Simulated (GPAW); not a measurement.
**BN: what the settings do to the optical spectrum**

Settings are changed, step by step, from a base run on BN. The cell comes from an older database entry, whose edges can differ from later determinations, mostly by under a per cent.

Calculated with GPAW 26.7.0; DFT, LDA, plane-wave PAW (GPAW data sets), scalar-relativistic, RPA, optical limit.

This is a report of a sequence of runs, with most program output left out.

The database entry behind the starting cell has ideal inner coordinates that were not refined, so it need not match the best structure at ambient conditions.

### 1. Set-up

Symmetry: P6_3mc, No. 186, hexagonal system. The conventional cell has a = 2.536 Å, b = 2.536 Å, c = 4.199 Å, α = 90.00°, β = 90.00°, γ = 120.00°. Nearest to N lie 4 B at 1.56 to 1.57 Å. Nearest to B lie 4 N at 1.56 to 1.57 Å. Farther neighbours and most contacts between anions are not listed.

As a file:

```cif
data_structure
_symmetry_space_group_name_H-M 'P 1'
_symmetry_Int_Tables_number 1
_cell_length_a 2.5360
_cell_length_b 2.5360
_cell_length_c 4.1990
_cell_angle_alpha 90.000
_cell_angle_beta 90.000
_cell_angle_gamma 120.000
_cell_volume 23.39
loop_
_atom_site_label
_atom_site_type_symbol
_atom_site_fract_x
_atom_site_fract_y
_atom_site_fract_z
_atom_site_occupancy
N1 N 0.33333 0.66667 0.87500 1
N2 N 0.66667 0.33333 0.37500 1
B3 B 0.33333 0.66667 0.50000 1
B4 B 0.66667 0.33333 0.00000 1
```

### 2. Bands for the response

At the fixed density, many empty bands are solved on the mesh of the response, since the spectrum sums over them.

This step: DFT, LDA, plane-wave PAW (GPAW data sets), scalar-relativistic, bands at fixed density (GPAW 26.7.0).

File nscf.py:

```python
from ase.dft.bandgap import bandgap
from gpaw import GPAW, FermiDirac

calc = GPAW('gs.gpw').fixed_density(kpts={'size': (15, 15, 7), 'gamma': True}, nbands=34, convergence={'bands': 28},
                                    occupations=FermiDirac(0.001), txt='nscf.txt')
print('gap (eV)', bandgap(calc, output=None)[0])
print('direct gap (eV)', bandgap(calc, direct=True, output=None)[0])
print('top band over the Fermi level (eV)', min(calc.get_eigenvalues(kpt=k)[27] for k in range(len(calc.get_ibz_k_points()))) - calc.get_fermi_level())
calc.write('full.gpw', mode='all')
```

Run with:

```sh
OMP_NUM_THREADS=1 python nscf.py
```

Elapsed: 69 s, on 1 thread of Arm Neoverse V1, shared host; peak memory 0.21 GiB.

Numbers from this step:

```
gap on the k-mesh      : 4.931 eV
direct gap on the mesh : 8.190 eV
```

### 3. Dielectric function, RPA

Transitions between filled and empty bands, summed over the zone, give the optical response, so mesh, band count and broadening shape it.

The induced potential is part of this response.

This step: DFT, LDA, plane-wave PAW (GPAW data sets), scalar-relativistic, RPA, optical limit (GPAW 26.7.0).

File df.py:

```python
from gpaw.response.df import DielectricFunction

df = DielectricFunction('full.gpw', frequencies={'type': 'nonlinear', 'domega0': 0.03, 'omega2': 8},
                        ecut=50,
                        eta=0.15,
                        nbands=28,
                        txt='df.txt')
for direction in ['x', 'z']:
    df.get_dielectric_function(xc='RPA', direction=direction, filename=f'df_{direction}.csv')
```

Run with:

```sh
OMP_NUM_THREADS=1 python df.py
```

It took 9.1 s on 1 thread; peak memory 0.21 GiB.

This step gave:

| Property | Result |
| --- | --- |
| electronic dielectric constant ε∞, mean over x, y and z (by symmetry where fewer were run) | 4.579 |
| main peak of Im epsilon, first axis | 11.48 eV |

The Im ε has structure finer than the step of the table below, so its rows give means over 0.5 eV, whole bins alone (the curve runs from 0 to 14.0 eV). Peaks (eV: height): E ∥ x 11.48: 12.4; E ∥ z 10.24: 12.4, 10.95: 12.7, 13.60: 9.13.

Values under the direct gap are tails of Lorentzian lines. Table of Im ε by photon energy; means over each step:

```tsv
photon energy (eV)	E ∥ x	E ∥ z
0.5	0.00333	0.00381
1.0	0.00673	0.00771
1.5	0.0103	0.0118
2.0	0.0141	0.0162
2.5	0.0182	0.0211
3.0	0.0228	0.0265
3.5	0.0281	0.0328
4.0	0.0342	0.0403
4.5	0.0415	0.0494
5.0	0.0504	0.0609
5.5	0.0616	0.0757
6.0	0.0761	0.0958
6.5	0.0959	0.125
7.0	0.124	0.170
7.5	0.169	0.251
8.0	0.264	0.474
8.5	0.579	1.58
9.0	1.26	3.49
9.5	2.64	6.28
10.0	6.01	10.7
10.5	10.8	11.0
11.0	12.2	11.7
11.5	12.1	9.34
12.0	10.1	7.01
12.5	9.09	7.99
13.0	7.09	7.33
13.5	7.51	8.50
```

### 4. Scissors of 0.4 eV

A scissors shift moves all empty bands up rigidly, as a cheap stand-in for the quasiparticle correction.

df.py, as its differences from that of step 3:

```diff
@@ -6,2 +6,3 @@
                         nbands=28,
+                        eshift=0.4,
                         txt='df.txt')
```

Run with:

```sh
OMP_NUM_THREADS=1 python df.py
```

Run time: 9 s. Hardware: 1 thread; peak memory 0.21 GiB.

Numbers from this step:

- electronic dielectric constant ε∞, mean over x, y and z (by symmetry where fewer were run): 4.473
- main peak of Im epsilon, first axis: 11.64 eV

The runs together, line E ∥ x. Im ε, E ∥ x against photon energy; read off at these points:

```tsv
photon energy (eV)	base run	scissors of 0.4 eV
0.00	0	0
0.50	0.00333	0.00301
1.00	0.00673	0.00609
1.50	0.0103	0.00929
2.00	0.0141	0.0127
2.50	0.0182	0.0164
3.00	0.0228	0.0205
3.50	0.0281	0.0250
4.00	0.0342	0.0303
4.50	0.0414	0.0366
5.00	0.0503	0.0440
5.50	0.0615	0.0532
6.00	0.0759	0.0649
6.50	0.0955	0.0801
7.00	0.124	0.101
7.50	0.168	0.131
8.00	0.255	0.181
8.50	0.571	0.289
9.00	1.23	0.655
9.50	2.48	1.42
10.00	5.97	2.94
10.50	11.5	6.77
11.00	12.2	12.1
11.50	12.3	12.2
11.63	12.0	12.4
12.00	9.84	12.1
12.50	9.25	10.0
13.00	7.02	8.62
13.50	7.70	6.88
13.60	7.98	6.84
```

ε∞ goes from 4.58 to 4.47 and the main peak goes from 11.5 to 11.6 eV, at about the same cost with the bands' step included (this step alone took 9 s, against 9.1 s).

### 5. Scissors of 0.8 eV

df.py, as its differences from that of step 4:

```diff
@@ -6,3 +6,3 @@
                         nbands=28,
-                        eshift=0.4,
+                        eshift=0.8,
                         txt='df.txt')
```

Run with:

```sh
OMP_NUM_THREADS=1 python df.py
```

Elapsed: 9 s, on 1 thread; peak memory 0.21 GiB.

Numbers from this step:

| Property | Result |
| --- | --- |
| electronic dielectric constant ε∞, mean over x, y and z (by symmetry where fewer were run) | 4.372 |
| main peak of Im epsilon, first axis | 12.04 eV |

The runs together, line E ∥ x. Table of Im ε, E ∥ x by photon energy; read off at these points:

```tsv
photon energy (eV)	base run	scissors of 0.8 eV
0.00	0	0
0.50	0.00333	0.00274
1.00	0.00673	0.00553
1.50	0.0103	0.00842
2.00	0.0141	0.0115
2.50	0.0182	0.0148
3.00	0.0228	0.0184
3.50	0.0281	0.0225
4.00	0.0342	0.0271
4.50	0.0414	0.0325
5.00	0.0503	0.0388
5.50	0.0615	0.0465
6.00	0.0759	0.0561
6.50	0.0955	0.0683
7.00	0.124	0.0844
7.50	0.168	0.107
8.00	0.255	0.140
8.50	0.571	0.195
9.00	1.23	0.336
9.50	2.48	0.775
10.00	5.97	1.66
10.50	11.5	3.66
11.00	12.2	7.53
11.50	12.3	12.1
12.00	9.84	12.3
12.50	9.25	11.4
13.00	7.02	10.3
13.50	7.70	7.93
13.60	7.98	7.48
```

ε∞ goes from 4.58 to 4.37 and the main peak goes from 11.5 to 12.0 eV, at about the same cost with the bands' step included (this step alone took 9 s, against 9.1 s).

### 6. Scissors of 1.2 eV

The gap is opened by hand; the transitions move up and the static response falls.

df.py, as its differences from that of step 5:

```diff
@@ -6,3 +6,3 @@
                         nbands=28,
-                        eshift=0.8,
+                        eshift=1.2,
                         txt='df.txt')
```

Run with:

```sh
OMP_NUM_THREADS=1 python df.py
```

The job ended after 9 s (1 thread; peak memory 0.21 GiB).

Read-outs, printed or worked out from the files:

```
electronic dielectric constant ε∞, mean over x, y and z (by symmetry where fewer were run) : 4.278
main peak of Im epsilon, first axis                                                        : 12.44 eV
```

The runs together, line E ∥ x. The Im ε, E ∥ x by photon energy; read off at these points:

```tsv
photon energy (eV)	base run	scissors of 1.2 eV
0.000	0	0
0.250	0.00166	0.00124
0.500	0.00333	0.00249
0.750	0.00501	0.00376
1.000	0.00673	0.00503
1.250	0.00848	0.00633
1.500	0.0103	0.00766
1.750	0.0121	0.00903
2.000	0.0141	0.0104
2.250	0.0161	0.0119
2.500	0.0182	0.0134
2.750	0.0204	0.0150
3.000	0.0228	0.0167
3.250	0.0253	0.0184
3.500	0.0281	0.0203
3.750	0.0310	0.0222
4.000	0.0342	0.0243
4.250	0.0376	0.0266
4.500	0.0414	0.0290
4.750	0.0456	0.0316
5.000	0.0503	0.0345
5.250	0.0555	0.0376
5.500	0.0615	0.0410
5.750	0.0682	0.0448
6.000	0.0759	0.0490
6.250	0.0849	0.0537
6.500	0.0955	0.0589
6.750	0.108	0.0649
7.000	0.124	0.0718
7.250	0.143	0.0797
7.500	0.168	0.0889
7.750	0.202	0.0998
8.000	0.255	0.113
8.250	0.365	0.129
8.500	0.571	0.149
8.750	0.849	0.175
9.000	1.23	0.212
9.250	1.78	0.272
9.500	2.48	0.404
9.750	4.07	0.612
10.000	5.97	0.925
10.250	7.90	1.32
10.500	11.5	1.92
10.750	12.1	2.67
11.000	12.2	4.48
11.250	12.4	6.34
11.500	12.3	8.40
11.750	10.9	11.8
12.000	9.84	12.1
12.250	10.2	12.2
12.423	9.59	12.4
12.500	9.25	12.3
12.750	7.65	12.3
13.000	7.02	10.5
13.250	6.82	9.87
13.500	7.70	10.0
13.599	7.98	9.67
13.750	7.69	8.96
```

ε∞ goes from 4.58 to 4.28 and the main peak goes from 11.5 to 12.4 eV, at about the same cost with the bands' step included (this step alone took 9 s, against 9.1 s).

### 7. Scissors of 1.6 eV

df.py, as its differences from that of step 6:

```diff
@@ -6,3 +6,3 @@
                         nbands=28,
-                        eshift=1.2,
+                        eshift=1.6,
                         txt='df.txt')
```

Run with:

```sh
OMP_NUM_THREADS=1 python df.py
```

Wall time 9 s (1 thread); peak memory 0.21 GiB.

Read-outs, printed or worked out from the files:

* electronic dielectric constant ε∞, mean over x, y and z (by symmetry where fewer were run): 4.189
* main peak of Im epsilon, first axis: 12.84 eV

The runs together, line E ∥ x. Table of Im ε, E ∥ x by photon energy; read off at these points:

```tsv
photon energy (eV)	base run	scissors of 1.6 eV
0.00	0	0
0.50	0.00333	0.00228
1.00	0.00673	0.00460
1.50	0.0103	0.00700
2.00	0.0141	0.00952
2.50	0.0182	0.0122
3.00	0.0228	0.0151
3.50	0.0281	0.0183
4.00	0.0342	0.0219
4.50	0.0414	0.0261
5.00	0.0503	0.0308
5.50	0.0615	0.0364
6.00	0.0759	0.0431
6.50	0.0955	0.0514
7.00	0.124	0.0618
7.50	0.168	0.0753
8.00	0.255	0.0935
8.50	0.571	0.119
9.00	1.23	0.159
9.50	2.48	0.232
10.00	5.97	0.490
10.50	11.5	1.07
11.00	12.2	2.20
11.50	12.3	5.26
12.00	9.84	9.89
12.50	9.25	12.2
12.83	7.39	12.4
13.00	7.02	12.3
13.50	7.70	10.1
13.60	7.98	9.86
```

ε∞ goes from 4.58 to 4.19 and the main peak goes from 11.5 to 12.8 eV, at about the same cost with the bands' step included (this step alone took 9 s, against 9.1 s).

### 8. Scissors of 2 eV

df.py, as its differences from that of step 7:

```diff
@@ -6,3 +6,3 @@
                         nbands=28,
-                        eshift=1.6,
+                        eshift=2.0,
                         txt='df.txt')
```

Run with:

```sh
OMP_NUM_THREADS=1 python df.py
```

Wall time 9.1 s (1 thread); peak memory 0.21 GiB.

This step gave:

```
electronic dielectric constant ε∞, mean over x, y and z (by symmetry where fewer were run) : 4.105
main peak of Im epsilon, first axis                                                        : 13.27 eV
```

The runs together, line E ∥ x. Im ε, E ∥ x against photon energy; read off at these points:

```tsv
photon energy (eV)	base run	scissors of 2 eV
0.00	0	0
0.50	0.00333	0.00209
1.00	0.00673	0.00422
1.50	0.0103	0.00641
2.00	0.0141	0.00871
2.50	0.0182	0.0111
3.00	0.0228	0.0138
3.50	0.0281	0.0167
4.00	0.0342	0.0199
4.50	0.0414	0.0235
5.00	0.0503	0.0277
5.50	0.0615	0.0325
6.00	0.0759	0.0383
6.50	0.0955	0.0452
7.00	0.124	0.0538
7.50	0.168	0.0647
8.00	0.255	0.0790
8.50	0.571	0.0984
9.00	1.23	0.126
9.50	2.48	0.170
10.00	5.97	0.258
10.50	11.5	0.574
11.00	12.2	1.23
11.50	12.3	2.49
12.00	9.84	5.97
12.50	9.25	11.5
13.00	7.02	12.3
13.25	6.82	12.4
13.50	7.70	12.4
13.60	7.98	12.2
```

ε∞ goes from 4.58 to 4.11, at about the same cost with the bands' step included (this step alone took 9.1 s, against 9.1 s).

### 9. Runs side by side

Times include the step that made the bands; memory is that of the last step alone.

Times are for 1 thread of Arm Neoverse V1, shared host. The runs compared:

```tsv
no.	run	electronic dielectric constant ε∞, mean over x, y and z (by symmetry where fewer were run)	time	memory (GiB)
1	dielectric function, RPA	4.579	79 s	0.21
2	scissors of 0.4 eV	4.473	78 s	0.21
3	scissors of 0.8 eV	4.372	78 s	0.21
4	scissors of 1.2 eV	4.278	78 s	0.21
5	scissors of 1.6 eV	4.189	78 s	0.21
6	scissors of 2 eV	4.105	79 s	0.21
```

### 10. Results

```json
{
  "electronic dielectric constant ε∞, mean over x, y and z (by symmetry where fewer were run) (RPA)": "4.58",
  "main peak of Im epsilon, first axis": "11.5 eV"
}
```

**Reading.** ε∞ moves most in “scissors of 2 eV” (-10 %), “scissors of 1.6 eV” (-9 %) and “scissors of 1.2 eV” (-7 %). On the mesh the gap is 4.93 eV and the least direct gap 8.19 eV, so on this mesh the band edges lie at different points. Across the runs of step 9 the electronic dielectric constant ε∞, mean over x, y and z (by symmetry where fewer were run) runs from 4.11 (scissors of 2 eV) to 4.58 (dielectric function, RPA). Excitons and phonon-assisted transitions are missing; LDA gaps are as a rule too small, which pulls the onset down and ε∞ up. The sum runs over mesh points, so small or evenly spaced maxima can still be ripples of the mesh.

[Machine, clock and banner lines and Python warnings are left out of the logs.]

[Logs are printed without paths, hosts, clocks, repeated set-up lines and the standing remarks that a program may print on its own settings, such as how far it seeks lower states.]

[Hosts, paths, dates, database ids (printed as entryN), source tags and the programs' standing remarks are cut or masked in the printed files.]
